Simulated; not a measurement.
**Spin Hall response of TaN**

Wanted: a Wannier model of TaN with spin–orbit coupling and its spin Hall conductivity.

Calculated with an electronic-structure code; PBEsol, plane waves, spinors with spin–orbit coupling; Wannier interpolation.

This is a report of a sequence of runs, with most program output left out.

## 1. The starting structure

The structure is hexagonal, space group P-6m2 (No. 187). The conventional cell has a = 2.938 Å, b = 2.938 Å, c = 2.883 Å, α = 90.00°, β = 90.00°, γ = 120.00°. Nearest to Ta lie 6 N at 2.23 Å. N has 6 Ta at 2.23 Å nearest. Farther neighbours and most contacts between anions are not listed.

The cell is taken from the Crystallography Open Database. 

## 2. The state with spin–orbit coupling

Without spin–orbit coupling the spin Hall conductivity of a non-magnetic crystal vanishes, so the run uses two-component states. It also sets the energy scale for the windows of the Wannier step. A path through the zone is solved too, as a test for the model.

The input, input.yaml:

```yaml
crystal:
  lattice:
    - [2.938, 0.0, 0.0]
    - [-1.469, 2.5443826363, 0.0]
    - [0.0, 0.0, 2.883]
  atoms:
    - { symbol: Ta, position: [0.3333333333, 0.6666666667, 0.5] }
    - { symbol: "N", position: [0.0, 0.0, 0.0] }
kpoints:
  mp_grid: { grid: [8, 8, 7], shift: [0.5, 0.5, 0.5] }
  band_path:
    path:
      - [0.0, 0.0, 0.0]
      - [0.5, 0.0, 0.0]
      - [0.3333333333, 0.3333333333, 0.0]
      - [0.0, 0.0, 0.0]
      - [0.0, 0.0, 0.5]
      - [0.5, 0.0, 0.5]
    npoints: 15
scf:
  occupations: { method: fermi_dirac, width: 0.05 }
  n_extra_bands: 12
  max_iter: 120
hamiltonian:
  xc: pbesol
magnetization:
  noncollinear: true
  spin_orbit: true
output:
  write_bands: true
  eigenvalues: true
checkpoint:
  write: ck
basis:
  ecutrho_ratio: 4
```

Command:

```bash
$ dft run input.yaml --threads 2 --pin off --max-ram 5120MiB --backend cpu --events-out ev --progress --plain --runs-dir out
```

Run time: 7.1 s. Hardware: 2 threads of Arm Neoverse V2, shared host; peak memory 0.41 GiB; 14 s of CPU time.

Read from the output:

```
Fermi energy : 20.08 eV
```

Electronic bands along the path, in eV, zero at the Fermi level; # counts the bands kept:

```
          point     #5     #6     #7     #8    #9   #10   #11   #12
              Γ  -4.22  -4.22  -2.93  -2.93  2.20  2.20  3.36  3.36
0.47 of the way  -3.86  -3.86  -3.18  -3.18  2.16  2.16  3.50  3.50
              M  -3.52  -3.52  -3.16  -3.16  3.00  3.00  3.98  3.98
0.47 of the way  -4.90  -4.53  -1.84  -1.71  1.73  1.95  3.01  3.16
              K  -5.20  -5.13  -0.01   0.30  0.81  1.14  1.57  1.70
0.47 of the way  -4.26  -3.94  -2.51  -2.44  1.46  1.48  2.58  2.83
              Γ  -4.22  -4.22  -2.93  -2.93  2.20  2.20  3.36  3.36
0.47 of the way  -4.15  -4.15  -0.62  -0.62  0.62  1.05  1.05  1.10
              A  -3.71  -3.71  -0.35  -0.35  0.18  0.18  2.37  2.37
0.47 of the way  -4.78  -4.78  -1.63  -1.63  1.75  1.75  3.10  3.10
              L  -5.70  -5.70  -0.39  -0.39  4.09  4.09  5.39  5.39
```

The run, held to time reversal, converged; its Fermi energy lies at 20.08 eV on this program's zero.

## 3. Overlaps and projections

The dense sums are done on a tight-binding model made from this coarse mesh. The frozen window covers the Fermi energy, where the model has to be best; the outer window reaches high to give the trial orbitals states to project on.

Trial orbitals: Ta 6s, Ta 5d, N 2s and N 2p (20 spinor functions). The windows are counted from the Fermi energy of the run before: outer to 17.3 eV above it, frozen to 3.0 eV.

input.yaml, the sections that differ from step 2:

```yaml
kpoints:
  mp_grid: { grid: [8, 8, 7], shift: [0.5, 0.5, 0.5] }
checkpoint:
  read: ck
output:
  wannier:
    kmesh: [5, 5, 5]
    projections:
      - { species: Ta, l: s, shell: 6 }
      - { species: Ta, l: d, shell: 5 }
      - { species: "N", l: s, shell: 2 }
      - { species: "N", l: p, shell: 2 }
    seedname: w
    disentanglement: { window: [2.21, 37.42], frozen_window: [2.21, 23.08] }
# crystal, scf, hamiltonian, magnetization, basis: as in step 2
```

Run time: 0.28 s. Hardware: 2 threads; peak memory 0.11 GiB.

The run ended with an error.

The program's message: “Error: inconsistent input (output.wannier, hamiltonian.pseudopotentials): output.wannier: this run holds 8 of the 24 operations that detection took (kpoints.mp_grid). On PAW files bands that the cryst …”

The step ended without the program's own results. The step is repeated with the windows moved.

## 4. Overlaps and projections

The Wannier step is made anew for this run.

Trial orbitals: Ta 6s, Ta 5d, N 2s and N 2p (20 spinor functions). The windows are counted from the Fermi energy of the run before: outer to 20.4 eV above it, frozen to 2.6 eV.

Edit input.yaml of step 3 so:

```diff
@@ -32,2 +32,2 @@
     seedname: w
-    disentanglement: { window: [2.21, 37.42], frozen_window: [2.21, 23.08] }
+    disentanglement: { window: [2.21, 40.52], frozen_window: [2.21, 22.68] }
```

Run time: 0.28 s. Hardware: 2 threads; peak memory 0.11 GiB.

The run ended with an error.

The program's message: “Error: inconsistent input (output.wannier, hamiltonian.pseudopotentials): output.wannier: this run holds 8 of the 24 operations that detection took (kpoints.mp_grid). On PAW files bands that the cryst …”

The step ended without the program's own results.

## 5. What came out

| Property | Result |
| --- | --- |
| Hall conductivities | none obtained |

No Hall value is taken from this chain: it ended before the sums over the zone.

[Logs and program files are shortened in this print: banners, set-up blocks, solver, clock and traceback lines can be left out without a mark of their own.]

[Logs are printed without paths, hosts, clocks, repeated set-up lines and the standing remarks that a program may print on its own settings, such as how far it seeks lower states.]

[Hosts, paths, dates, database ids (printed as entryN), source tags and the programs' standing remarks are cut or masked in the printed files.]

[Where a cell is said to come from a database of computed structures, the database is the Materials Project.]

[Lattice constants of own cells that a recipe calls measured were typed without a cited source.]
